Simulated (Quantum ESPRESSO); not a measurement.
# TePb (Fm-3m): phonons against volume, part 5 of 8

Aim: how the vibrations of TePb shift with volume, and the expansion that follows.

Quantum ESPRESSO 7.5; DFT LDA, scalar-relativistic, plane waves, GBRV ultrasoft pseudopotentials.

So far. Step 4 (Ground state at this cell): On a basis chosen for the relaxed cell the pressure is 0.011 GPa, small enough for phonons. Step 5 (Born charges and dielectric tensor): The Born charges sum to zero within 0.069 e; the rest is removed before use. Acoustic frequencies in this log differ from zero by the error of the sum rule, which ph.x does not impose.

**6. Forces on a displaced cell, k-mesh 4×4×4**

One atom (for the harmonic constants) or a pair of atoms (for the cubic ones) is moved by a few hundredths of an ångström; the forces on all atoms give a column of force constants. The threshold is tight because the forces are small.

System of this step: TePb. Symmetry: Imm2, No. 44, orthorhombic system. The conventional cell has a = 9.014 Å, b = 12.747 Å, c = 9.014 Å, α = 90.00°, β = 90.00°, γ = 90.00°. Nearest to Te lie 6 Pb at 3.19 Å. Te has 6 Pb at 3.17 to 3.19 Å nearest. Te has 6 Pb at 3.19 to 3.20 Å nearest. Pb has 6 Te at 3.17 to 3.20 Å nearest. Nearest to Pb lie 6 Te at 3.19 Å. Farther neighbours and most contacts between anions are not listed.

The input, disp-00002.in:

```
&control
   calculation = 'scf'
   prefix = 'x'
   outdir = './tmp'
   pseudo_dir = './pseudo'
   tprnfor = .true.
   disk_io = 'none'
/
&system
   ibrav = 0
   nat = 16
   ntyp = 2
   ecutwfc = 40.0
   ecutrho = 240.0
   occupations = 'fixed'
   nbnd = 82
/
&electrons
   conv_thr = 1.0d-11
   mixing_beta = 0.7
   electron_maxstep = 100
/
ATOMIC_SPECIES
 Te    127.6000  Te.upf
 Pb    207.2000  Pb.upf
CELL_PARAMETERS angstrom
     0.000000000    6.373564504    6.373564504
     6.373564504    0.000000000    6.373564504
     6.373564504    6.373564504    0.000000000
ATOMIC_POSITIONS crystal
 Te     0.250000000   0.250000000   0.250000000
 Te     0.750000000   0.250000000   0.250000000
 Te     0.250000000   0.750000000   0.250000000
 Te     0.750000000   0.750000000   0.250000000
 Te     0.250000000   0.250000000   0.750000000
 Te     0.750000000   0.250000000   0.750000000
 Te     0.250000000   0.750000000   0.750000000
 Te     0.750000000   0.750000000   0.750000000
 Pb     0.002218874   0.000000000   0.000000000
 Pb     0.500000000   0.000000000   0.000000000
 Pb     0.000000000   0.500000000   0.000000000
 Pb     0.500000000   0.500000000   0.000000000
 Pb     0.000000000   0.000000000   0.500000000
 Pb     0.500000000   0.000000000   0.500000000
 Pb     0.000000000   0.500000000   0.500000000
 Pb     0.500000000   0.500000000   0.500000000
K_POINTS automatic
 4 4 4 0 0 0
```

On the command line:

```
$ OMP_NUM_THREADS=1 mpirun -n 4 pw.x -nk 4 -in disp-00002.in > disp-00002.out
```

Log:

```text
[banner, memory and clock lines left out]
Program PWSCF v.7.5

     Message from routine setup:
     using ibrav=0 with symmetry is DISCOURAGED, use correct ibrav instead

     G-vector sticks info

     bravais-lattice index     =            0
     lattice parameter (alat)  =      17.0332  a.u.
     unit-cell volume          =    3494.4091 (a.u.)^3
     number of atoms/cell      =           16
     number of atomic types    =            2
     number of electrons       =       160.00
     number of Kohn-Sham states=           82
     kinetic-energy cutoff     =      40.0000  Ry
     charge density cutoff     =     240.0000  Ry
     scf convergence threshold =      1.0E-11
     mixing beta               =       0.7000
     number of iterations used =            8  plain     mixing
     Exchange-correlation= SLA  PZ   NOGX NOGC
                           (   1   1   0   0   0   0   0)

     celldm(1)=  17.033200  celldm(2)=   0.000000  celldm(3)=   0.000000
     celldm(4)=   0.000000  celldm(5)=   0.000000  celldm(6)=   0.000000

     crystal axes: (cart. coord. in units of alat)
               a(1) = (   0.000000   0.707107   0.707107 )
               a(2) = (   0.707107   0.000000   0.707107 )
               a(3) = (   0.707107   0.707107   0.000000 )

     reciprocal axes: (cart. coord. in units 2 pi/alat)
               b(1) = ( -0.707107  0.707107  0.707107 )
               b(2) = (  0.707107 -0.707107  0.707107 )
               b(3) = (  0.707107  0.707107 -0.707107 )

     PseudoPot. # 1 for Te read from file:
     ./pseudo/Te.upf
     Pseudo is Ultrasoft + core correction, Zval =  6.0
     Using radial grid of  891 points,  5 beta functions with:
                l(1) =   0
                l(2) =   0
                l(3) =   1
                l(4) =   1
                l(5) =   2
     Q(r) pseudized with  6 coefficients,  rinner =    1.800   1.800   1.800
                                                       1.800   1.800

     PseudoPot. # 2 for Pb read from file:
     ./pseudo/Pb.upf
     Pseudo is Ultrasoft + core correction, Zval = 14.0
     Using radial grid of  899 points,  6 beta functions with:
                l(1) =   0
                l(2) =   0
                l(3) =   1
                l(4) =   1
                l(5) =   2
                l(6) =   2
     Q(r) pseudized with  6 coefficients,  rinner =    1.000   1.000   1.000
                                                       1.000   1.000

     atomic species   valence    mass     pseudopotential
     Te                6.00   127.60000     Te( 1.00)
     Pb               14.00   207.20000     Pb( 1.00)

      4 Sym. Ops. (no inversion) found

   Cartesian axes

     site n.     atom                  positions (alat units)
         1        Te     tau(   1) = (   0.3535534   0.3535534   0.3535534  )
         2        Te     tau(   2) = (   0.3535534   0.7071068   0.7071068  )
         3        Te     tau(   3) = (   0.7071068   0.3535534   0.7071068  )
         4        Te     tau(   4) = (   0.7071068   0.7071068   1.0606602  )
         5        Te     tau(   5) = (   0.7071068   0.7071068   0.3535534  )
         6        Te     tau(   6) = (   0.7071068   1.0606602   0.7071068  )
         7        Te     tau(   7) = (   1.0606602   0.7071068   0.7071068  )
         8        Te     tau(   8) = (   1.0606602   1.0606602   1.0606602  )
         9        Pb     tau(   9) = (   0.0000000   0.0015690   0.0015690  )
        10        Pb     tau(  10) = (   0.0000000   0.3535534   0.3535534  )
        11        Pb     tau(  11) = (   0.3535534   0.0000000   0.3535534  )
        12        Pb     tau(  12) = (   0.3535534   0.3535534   0.7071068  )
        13        Pb     tau(  13) = (   0.3535534   0.3535534   0.0000000  )
        14        Pb     tau(  14) = (   0.3535534   0.7071068   0.3535534  )
        15        Pb     tau(  15) = (   0.7071068   0.3535534   0.3535534  )
        16        Pb     tau(  16) = (   0.7071068   0.7071068   0.7071068  )

     number of k points=    18
                       cart. coord. in units 2pi/alat
        k(    1) = (   0.0000000   0.0000000   0.0000000), wk =   0.0312500
        k(    2) = (   0.1767767   0.1767767  -0.1767767), wk =   0.1250000
        k(    3) = (  -0.3535534  -0.3535534   0.3535534), wk =   0.0625000
        k(    4) = (   0.3535534   0.0000000   0.0000000), wk =   0.0625000
        k(    5) = (  -0.1767767  -0.5303301   0.5303301), wk =   0.1250000
        k(    6) = (   0.0000000  -0.3535534   0.3535534), wk =   0.0625000
        k(    7) = (  -0.7071068   0.0000000   0.0000000), wk =   0.0312500
        k(    8) = (  -0.7071068   0.3535534   0.0000000), wk =   0.1250000
        k(    9) = (   0.1767767   0.1767767   0.1767767), wk =   0.1250000
        k(   10) = (  -0.3535534  -0.3535534  -0.3535534), wk =   0.0625000
        k(   11) = (   0.0000000   0.3535534   0.0000000), wk =   0.1250000
        k(   12) = (  -0.5303301  -0.1767767  -0.5303301), wk =   0.2500000
        k(   13) = (   0.5303301   0.1767767  -0.5303301), wk =   0.2500000
        k(   14) = (   0.1767767   0.5303301   0.5303301), wk =   0.1250000
        k(   15) = (  -0.3535534   0.0000000  -0.3535534), wk =   0.2500000
        k(   16) = (   0.0000000   0.3535534   0.3535534), wk =   0.0625000
        k(   17) = (   0.0000000  -0.7071068   0.0000000), wk =   0.0625000
        k(   18) = (   0.3535534  -0.7071068  -0.0000000), wk =   0.0625000

     Dense  grid:   219039 G-vectors     FFT dimensions: (  90,  90,  90)

     Smooth grid:   119485 G-vectors     FFT dimensions: (  72,  72,  72)

     Check: negative core charge=   -0.000002

     Initial potential from superposition of free atoms

     starting charge     159.9842, renormalised to     160.0000

     negative rho (up, down):  1.291E-01 0.000E+00
     Starting wfcs are  104 randomized atomic wfcs

     per-process dynamical memory:   277.7 Mb

     Self-consistent Calculation

     iteration #  1     ecut=    40.00 Ry     beta= 0.70
     Davidson diagonalization with overlap
     ethr =  1.00E-02,  avg # of iterations =  2.0

     Threshold (ethr) on eigenvalues was too large:
     Diagonalizing with lowered threshold

     Davidson diagonalization with overlap
     ethr =  1.51E-04,  avg # of iterations =  2.0

     negative rho (up, down):  1.241E-01 0.000E+00

     total energy              =   -1524.90044796 Ry
     estimated scf accuracy    <       0.22899861 Ry

     iteration #  2     ecut=    40.00 Ry     beta= 0.70
     Davidson diagonalization with overlap
     ethr =  1.43E-04,  avg # of iterations =  4.7

     negative rho (up, down):  1.266E-01 0.000E+00

[...]
ethr =  1.32E-08,  avg # of iterations =  2.0

     negative rho (up, down):  1.280E-01 0.000E+00

     total energy              =   -1524.99160324 Ry
     estimated scf accuracy    <       0.00000270 Ry

     iteration # 10     ecut=    40.00 Ry     beta= 0.70
     Davidson diagonalization with overlap
     ethr =  1.69E-09,  avg # of iterations =  8.8

     negative rho (up, down):  1.279E-01 0.000E+00

     total energy              =   -1524.99160457 Ry
     estimated scf accuracy    <       0.00000043 Ry

     iteration # 11     ecut=    40.00 Ry     beta= 0.70
     Davidson diagonalization with overlap
     ethr =  2.68E-10,  avg # of iterations =  8.3

     negative rho (up, down):  1.279E-01 0.000E+00

     total energy              =   -1524.99160482 Ry
     estimated scf accuracy    <       0.00000002 Ry

     iteration # 12     ecut=    40.00 Ry     beta= 0.70
     Davidson diagonalization with overlap
     ethr =  9.48E-12,  avg # of iterations = 16.3

     negative rho (up, down):  1.279E-01 0.000E+00

     total energy              =   -1524.99160486 Ry
     estimated scf accuracy    <          3.1E-09 Ry

     iteration # 13     ecut=    40.00 Ry     beta= 0.70
     Davidson diagonalization with overlap
     ethr =  1.91E-12,  avg # of iterations =  9.6

     negative rho (up, down):  1.279E-01 0.000E+00

     total energy              =   -1524.99160486 Ry
     estimated scf accuracy    <          7.6E-10 Ry

     iteration # 14     ecut=    40.00 Ry     beta= 0.70
     Davidson diagonalization with overlap
     ethr =  4.75E-13,  avg # of iterations =  7.3

     negative rho (up, down):  1.279E-01 0.000E+00

     total energy              =   -1524.99160486 Ry
     estimated scf accuracy    <          4.2E-10 Ry

     iteration # 15     ecut=    40.00 Ry     beta= 0.70
     Davidson diagonalization with overlap
     ethr =  2.61E-13,  avg # of iterations =  5.5

     negative rho (up, down):  1.279E-01 0.000E+00

     total energy              =   -1524.99160486 Ry
     estimated scf accuracy    <          2.5E-11 Ry

     iteration # 16     ecut=    40.00 Ry     beta= 0.70
     Davidson diagonalization with overlap
     ethr =  1.00E-13,  avg # of iterations =  5.0

     negative rho (up, down):  1.279E-01 0.000E+00

     End of self-consistent calculation

          k = 0.0000 0.0000 0.0000 ( 15009 PWs)   bands (ev):

    -9.0325  -9.0324  -9.0324  -8.9697  -8.9697  -8.9697  -8.9697  -8.9697
    -8.9697  -8.9697  -8.9696  -8.9530  -8.9530  -8.9487  -8.9487  -8.9487
    -8.9394  -8.9393  -8.9393  -8.9363  -8.9363  -8.9362  -8.9337  -8.9337
    -8.9337  -8.9337  -8.9150  -8.9150  -8.9150  -8.9150  -8.9150  -8.9150
    -8.9150  -8.9150  -8.9044  -8.9044  -8.9044  -8.9044  -8.9044  -8.9044
    -4.6889  -3.1502  -3.1500  -3.1497  -3.1496  -2.8598  -2.8596  -2.8596
    -1.1531  -1.1530  -1.1530  -1.1529   0.2496   0.2496   0.2497   2.0967
     2.9072   2.9072   2.9074   4.7087   4.7088   4.7088   4.7089   4.7090
     4.7090   6.2543   6.2547   6.2547   6.7571   6.7571   6.7571   6.7572
     6.7572   6.7572   6.7573   6.7573   7.7457   7.7457   7.7459   7.7460
     8.2760   8.2761

          k = 0.1768 0.1768-0.1768 ( 14896 PWs)   bands (ev):

    -9.0228  -9.0227  -9.0227  -8.9781  -8.9780  -8.9779  -8.9670  -8.9670
    -8.9649  -8.9649  -8.9648  -8.9550  -8.9550  -8.9452  -8.9452  -8.9452
    -8.9433  -8.9432  -8.9432  -8.9358  -8.9340  -8.9336  -8.9336  -8.9322
    -8.9322  -8.9322  -8.9184  -8.9183  -8.9183  -8.9183  -8.9181  -8.9139
    -8.9139  -8.9138  -8.9080  -8.9080  -8.9079  -8.9066  -8.9065  -8.9065
    -4.5475  -3.5454  -3.1250  -3.1227  -3.1208  -2.9201  -2.9182  -2.9161
[...]
8.7927   9.1841

          k =-0.3536-0.3536 0.3536 ( 14932 PWs)   bands (ev):

[...]
9.7791   9.7791

          k = 0.3536 0.0000 0.0000 ( 14920 PWs)   bands (ev):

[...]
8.8680   8.8714

          k =-0.1768-0.5303 0.5303 ( 14929 PWs)   bands (ev):

[...]
8.8651   9.2463

          k = 0.0000-0.3536 0.3536 ( 14923 PWs)   bands (ev):

[...]
8.9029   8.9030

          k =-0.7071 0.0000 0.0000 ( 14916 PWs)   bands (ev):

[...]
9.3306   9.3330

          k =-0.7071 0.3536 0.0000 ( 14964 PWs)   bands (ev):

[...]
9.1386   9.1394

          k = 0.1768 0.1768 0.1768 ( 14896 PWs)   bands (ev):

[...]
8.7927   9.1841

          k =-0.3536-0.3536-0.3536 ( 14932 PWs)   bands (ev):

[...]
9.7779   9.7803

          k = 0.0000 0.3536 0.0000 ( 14920 PWs)   bands (ev):

[...]
8.8693   8.8697

          k =-0.5303-0.1768-0.5303 ( 14929 PWs)   bands (ev):

[...]
8.8650   9.2464

          k = 0.5303 0.1768-0.5303 ( 14929 PWs)   bands (ev):

[...]
8.8650   9.2464

          k = 0.1768 0.5303 0.5303 ( 14929 PWs)   bands (ev):

[...]
8.8650   9.2464

          k =-0.3536 0.0000-0.3536 ( 14923 PWs)   bands (ev):

[...]
8.9029   8.9031

          k = 0.0000 0.3536 0.3536 ( 14923 PWs)   bands (ev):

[...]
8.9029   8.9029

          k = 0.0000-0.7071 0.0000 ( 14916 PWs)   bands (ev):

[...]
9.3329   9.3358

          k = 0.3536-0.7071-0.0000 ( 14964 PWs)   bands (ev):

[...]
-8.9379  -8.9378  -8.9377  -8.9377  -8.9271  -8.9269  -8.9268  -8.9266
    -8.9253  -8.9252  -8.9251  -8.9251  -8.9214  -8.9212  -8.9211  -8.9209
    -8.9200  -8.9199  -8.9198  -8.9198  -8.9097  -8.9097  -8.9096  -8.9096
    -3.8044  -3.7991  -3.7922  -3.7872  -2.8686  -2.8668  -2.8578  -2.8560
    -0.6459  -0.6443  -0.6442  -0.6426   0.2647   0.2658   0.2691   0.2702
     3.8500   3.8541   3.8552   3.8594   4.6459   4.6498   4.6531   4.6571
     5.0484   5.0522   5.0531   5.0572   6.1279   6.1308   6.1315   6.1344
     6.5758   6.5779   6.5802   6.5824   7.2233   7.2240   7.2253   7.2259
     9.1391   9.1395

     highest occupied, lowest unoccupied level (ev):     7.7460    8.2760

!    total energy              =   -1524.99160486 Ry
     estimated scf accuracy    <          5.4E-12 Ry

     The total energy is the sum of the following terms:
     one-electron contribution =    -351.88330907 Ry
     hartree contribution      =     275.49884394 Ry
     xc contribution           =    -620.49176427 Ry
     ewald contribution        =    -828.11537546 Ry

     convergence has been achieved in  16 iterations

     negative rho (up, down):  1.279E-01 0.000E+00

     Forces acting on atoms (cartesian axes, Ry/au):

     atom    1 type  1   force =    -0.00000011   -0.00004368   -0.00004368
     atom    2 type  1   force =    -0.00000369   -0.00005722   -0.00005722
     atom    3 type  1   force =    -0.00000000    0.00032991   -0.00005778
     atom    4 type  1   force =    -0.00000000   -0.00005686    0.00028108
     atom    5 type  1   force =    -0.00000000   -0.00005778    0.00032991
     atom    6 type  1   force =     0.00000000    0.00028108   -0.00005686
     atom    7 type  1   force =     0.00000369   -0.00005722   -0.00005722
     atom    8 type  1   force =     0.00000011   -0.00004368   -0.00004368
     atom    9 type  2   force =    -0.00000000   -0.00143785   -0.00143785
     atom   10 type  2   force =     0.00000000    0.00042821    0.00042821
     atom   11 type  2   force =     0.00035282    0.00002454    0.00007547
     atom   12 type  2   force =    -0.00035282    0.00007547    0.00002454
     atom   13 type  2   force =     0.00035282    0.00007547    0.00002454
     atom   14 type  2   force =    -0.00035282    0.00002454    0.00007547
     atom   15 type  2   force =     0.00000000   -0.00027725   -0.00027725
     atom   16 type  2   force =    -0.00000000    0.00079232    0.00079232

     Total force =     0.002616     Total SCF correction =     0.000008
     Message from routine punch:
     Nothing written, as per user request (disk_io='none')
```

Run time: 16 min. Hardware: 4 MPI ranks of AMD EPYC (Zen 3), shared host; 54 min of CPU time.

This step gave:

- gap on the k-mesh: 0.5300 eV

At this level the gap is 0.53 eV on the k-mesh of the self-consistent run, which can miss the band edges.

**7. A displaced supercell, k-mesh 4×4×4**

One atom (for the harmonic constants) or a pair of atoms (for the cubic ones) is moved by a few hundredths of an ångström; the forces on all atoms give a column of force constants. The threshold is tight because the forces are small.

disp-00001.in, as its differences from disp-00002.in of step 6:

```diff
@@ -30,3 +30,3 @@
 ATOMIC_POSITIONS crystal
- Te     0.250000000   0.250000000   0.250000000
+ Te     0.252218874   0.250000000   0.250000000
  Te     0.750000000   0.250000000   0.250000000
@@ -38,3 +38,3 @@
  Te     0.750000000   0.750000000   0.750000000
- Pb     0.002218874   0.000000000   0.000000000
+ Pb     0.000000000   0.000000000   0.000000000
  Pb     0.500000000   0.000000000   0.000000000
```

On the command line:

```
$ OMP_NUM_THREADS=1 mpirun -n 4 pw.x -nk 4 -in disp-00001.in > disp-00001.out
```

Log:

```text
[banner, memory and clock lines left out]
Program PWSCF v.7.5

     Message from routine setup:
     using ibrav=0 with symmetry is DISCOURAGED, use correct ibrav instead

     G-vector sticks info

     bravais-lattice index     =            0
     lattice parameter (alat)  =      17.0332  a.u.
     unit-cell volume          =    3494.4091 (a.u.)^3
     number of atoms/cell      =           16
     number of atomic types    =            2
     number of electrons       =       160.00
[...]
atom    1 type  1   force =     0.00000000   -0.00194539   -0.00194539
     atom    2 type  1   force =     0.00000000    0.00024226    0.00024226
     atom    3 type  1   force =     0.00008133    0.00008567    0.00016087
[...]
atom   15 type  2   force =    -0.00000131   -0.00005751   -0.00005751
     atom   16 type  2   force =    -0.00000090   -0.00004388   -0.00004388

     Total force =     0.003110     Total SCF correction =     0.000002
     Message from routine punch:
     Nothing written, as per user request (disk_io='none')
[key lines of the parts left out:]
!    total energy              =   -1524.99158932 Ry
convergence has been achieved in  17 iterations
```

Wall time 19 min (4 MPI ranks).

(Part 5 of 8 ends here.)

[Logs are printed without paths, hosts, clocks, repeated set-up lines and the standing remarks that a program may print on its own settings, such as how far it seeks lower states.]

[Hosts, paths, dates, database ids (printed as entryN), source tags and the programs' standing remarks are cut or masked in the printed files.]

[A step with changed settings may run another functional than the one named; its input shows which.]

[Pressures of single members of a volume series are the stress at the run's cutoff; with an incomplete basis they can lie off −dE/dV of the same runs, and they are not shown converged.]
